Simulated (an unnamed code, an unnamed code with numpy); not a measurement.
# Rb3Sb: doping and the phonons, part 3 of 3

Aim: how do added electrons or holes change the phonons of Rb3Sb? The cell was relaxed beforehand at this level; its volume lies 3.9 % under that of the starting entry.

unnamed code; DFT PBEsol, scalar-relativistic, plane waves, PAW.

So far. Step 9 (Self-consistent run, charge 0 e/cell): At this level the gap is 0.53 eV on the k-mesh of the self-consistent run, which can miss the band edges. The relaxed cell has a = 8.747 Å (conventional setting).

## (15) Ground state, charge 0.4 e/cell

input.yaml reads:

```yaml
crystal:
  lattice:
    - [0.0, 4.3735325979, 4.3735325979]
    - [4.3735325979, 0.0, 4.3735325979]
    - [4.3735325979, 4.3735325979, 0.0]
  atoms:
    - { symbol: Rb, position: [0.0, 0.0, 0.0] }
    - { symbol: Rb, position: [0.75, 0.75, 0.75] }
    - { symbol: Rb, position: [0.25, 0.25, 0.25] }
    - { symbol: Sb, position: [0.5, 0.5, 0.5] }
total_charge: 0.4
kpoints:
  mp_grid: { grid: [8, 8, 8] }
hamiltonian:
  xc: pbesol
scf:
  occupations: { method: fermi_dirac, width: 0.026 }
  n_extra_bands: 10
output:
  forces: true
  stress: true
  eigenvalues: true
  populations: true
```

Started as:

```console
$ dft run input.yaml --threads 4 --pin off --max-ram 8192MiB --backend cpu --events-out ev --progress --plain --runs-dir out
```

Numbers of over 12 decimals in the logs are rounded to 6 here.

What it wrote:

```text
[...]
Crystal: 4 atoms, lattice volume = 167.312 Å³
Basis set: ecut = 420 eV, 3287 PW (Γ), exchange–correlation on 90×90×90 points (8 copies of the dense FFT grid, shifted against one another)
Bands: 31, of which v1, the nominal top of the filled ones, is band 21 counted from 1 (20 counted from 0)
Symmetry: 48 space group operations
[...]
k-points: 29 of 512
[...]
k-point 2: bands = [... 17 lower, -2.0594, 4.3685, 4.9658, 4.9658, 7.2029, 8.0664, 8.0664, 8.5904, ... 6 higher]
  k-point 28: bands = [... 17 lower, -1.9371, 4.6115, 4.6115, 5.0189, 7.1295, 8.2424, 8.2424, 9.1463, ... 6 higher]
--- Löwdin populations: 4 sites ---
  site symbol       q [e]
     0     Rb      8.3195
     1     Rb      8.4166
     2     Rb      8.4166
     3     Sb     16.2150
  spilling = 0.005585 (of n_electrons = 41.600000)
[key lines of the parts left out:]
SCF converged after 8 iterations
Free energy (F): -16062.517604 eV
Fermi energy:    5.100515 eV
P = ⅓ Tr σ = 1.2670 GPa (12.670 kbar)
```

Wall time 2.2 s (4 threads of Arm Neoverse V2, shared host); peak memory 0.57 GiB; 7.7 s of CPU time.

## (16) Phonons, charge 0.4 e/cell

input.yaml, as its differences from that of step 15:

```diff
@@ -19,5 +19,4 @@
 output:
-  forces: true
-  stress: true
   eigenvalues: true
-  populations: true
+phonons:
+  method: dfpt
```

What it wrote:

```text
[...]
Crystal: 4 atoms, lattice volume = 167.312 Å³
Basis set: ecut = 420 eV, 3287 PW (Γ), exchange–correlation on 90×90×90 points (8 copies of the dense FFT grid, shifted against one another)
Bands: 31, of which v1, the nominal top of the filled ones, is band 21 counted from 1 (20 counted from 0)
Symmetry: 48 space group operations
k-points: 59 of 512 (irreducible under 8 space group operations, time reversal used)
[...]
k-point 1: bands = [... 17 lower, -2.1321, 4.6976, 4.9892, 4.9892, 6.4083, 7.6921, 7.6921, 8.8613, ... 6 higher]
  k-point 2: bands = [... 17 lower, -2.0595, 4.3684, 4.9657, 4.9657, 7.2029, 8.0664, 8.0664, 8.5905, ... 6 higher]
  k-point 58: bands = [... 17 lower, -1.9372, 4.6114, 4.6114, 5.0188, 7.1295, 8.2424, 8.2424, 9.1463, ... 6 higher]
[...]
ASR residual: 4.729e-5 → 0.000e0 eV/Å²; symmetrization residual: 2.188e-5 eV/Å²
  ASR residual per site (eV/Å²): 7.60e-6 1.31e-5 1.31e-5 4.73e-5
[...]
[key lines of the parts left out:]
SCF converged after 11 iterations
Free energy (F): -16062.517604 eV
Fermi energy:    5.100416 eV
```

It took 24 s on 4 threads; peak memory 1.3 GiB.

## (17) The series

This step: DFT PBEsol, scalar-relativistic, plane waves, PAW (unnamed code with numpy post-processing).

At the cell of the ground state; adiabatic phonons, no LO-TO term. Series, by row:

```
cell charge x on a uniform background (positive: holes) (e/cell)  carriers (cm^-3)  pressure change (GPa)  gap between the band sets (eV)  Fermi level - valence top (eV)  largest force component (eV/Å)  highest Γ mode (cm⁻¹)  lowest optical Γ mode (cm⁻¹)  lowest mode off Γ (cm⁻¹)
                                                            -0.4           2.39e21                 -0.468                          0.5005                           1.748                               0                   82.5                          43.5                         -
                                                           -0.16           9.56e20                 -0.139                           0.513                           1.613                               0                     82                          43.9                         -
                                                           -0.04           2.39e20                 -0.016                          0.5254                           1.134                               0                   81.9                          44.2                         -
                                                               0                 0                      0                          0.5329                               -                               0                   81.9                          44.3                         -
                                                            0.04           2.39e20                  0.121                          0.5509                          0.0088                               0                     82                          44.7                         -
                                                            0.16           9.56e20                  0.491                          0.6053                         -0.0447                               0                   81.9                          45.5                         -
                                                             0.4           2.39e21                  1.267                          0.7172                         -0.0891                               0                   81.5                          46.4                         -
```

Table of frequency by cell charge x on a uniform background (positive: holes):

```
cell charge x on a uniform background (positive: holes) (e/cell)  highest Γ mode (cm⁻¹)  lowest optical Γ mode (cm⁻¹)
                                                          -0.400                   82.5                          43.5
                                                          -0.160                     82                          43.9
                                                          -0.040                   81.9                          44.2
                                                           0.000                   81.9                          44.3
                                                           0.040                     82                          44.7
                                                           0.160                   81.9                          45.5
                                                           0.400                   81.5                          46.4
```

## (18) Outcome

```json
{
 "cell charge x on a uniform background (positive: holes) (e/cell), first and last": "-0.4 and 0.4",
 "pressure change (GPa), first and last": "-0.468 and 1.267",
 "gap between the band sets (eV), first and last": "0.5005 and 0.7172",
 "Fermi level - valence top (eV), first and last": "1.748 and -0.0891",
 "highest Γ mode (cm⁻¹), first and last": "82.5 and 81.5",
 "lowest optical Γ mode (cm⁻¹), first and last": "43.5 and 46.4"
}
```

With electrons at 2.4e21 cm⁻³ the highest zone-centre frequency rises by 0.7 %. With holes at 2.4e21 cm⁻³ the highest zone-centre frequency falls by 0.5 %. The highest zone-centre frequency stays near 82 cm⁻¹. Frequencies are ranked by size, not followed by pattern, so where modes cross a single mode can soften far more than these figures show. In the members of the series only the zone centre was solved for the phonons. The ions stay at the places of the neutral crystal. The added charge is neutralised by a uniform background, so no dopant atoms are present, and the pressure of such a cell depends on that convention. Spin–orbit coupling is left out, which can shift and split bands of the heavier elements.

[Launcher and loader lines and one remark on files are left out of these logs.]

[Logs are printed without paths, hosts, clocks, repeated set-up lines and the standing remarks that a program may print on its own settings, such as how far it seeks lower states.]

[Hosts, paths, dates, database ids (printed as entryN), source tags and the programs' standing remarks are cut or masked in the printed files.]
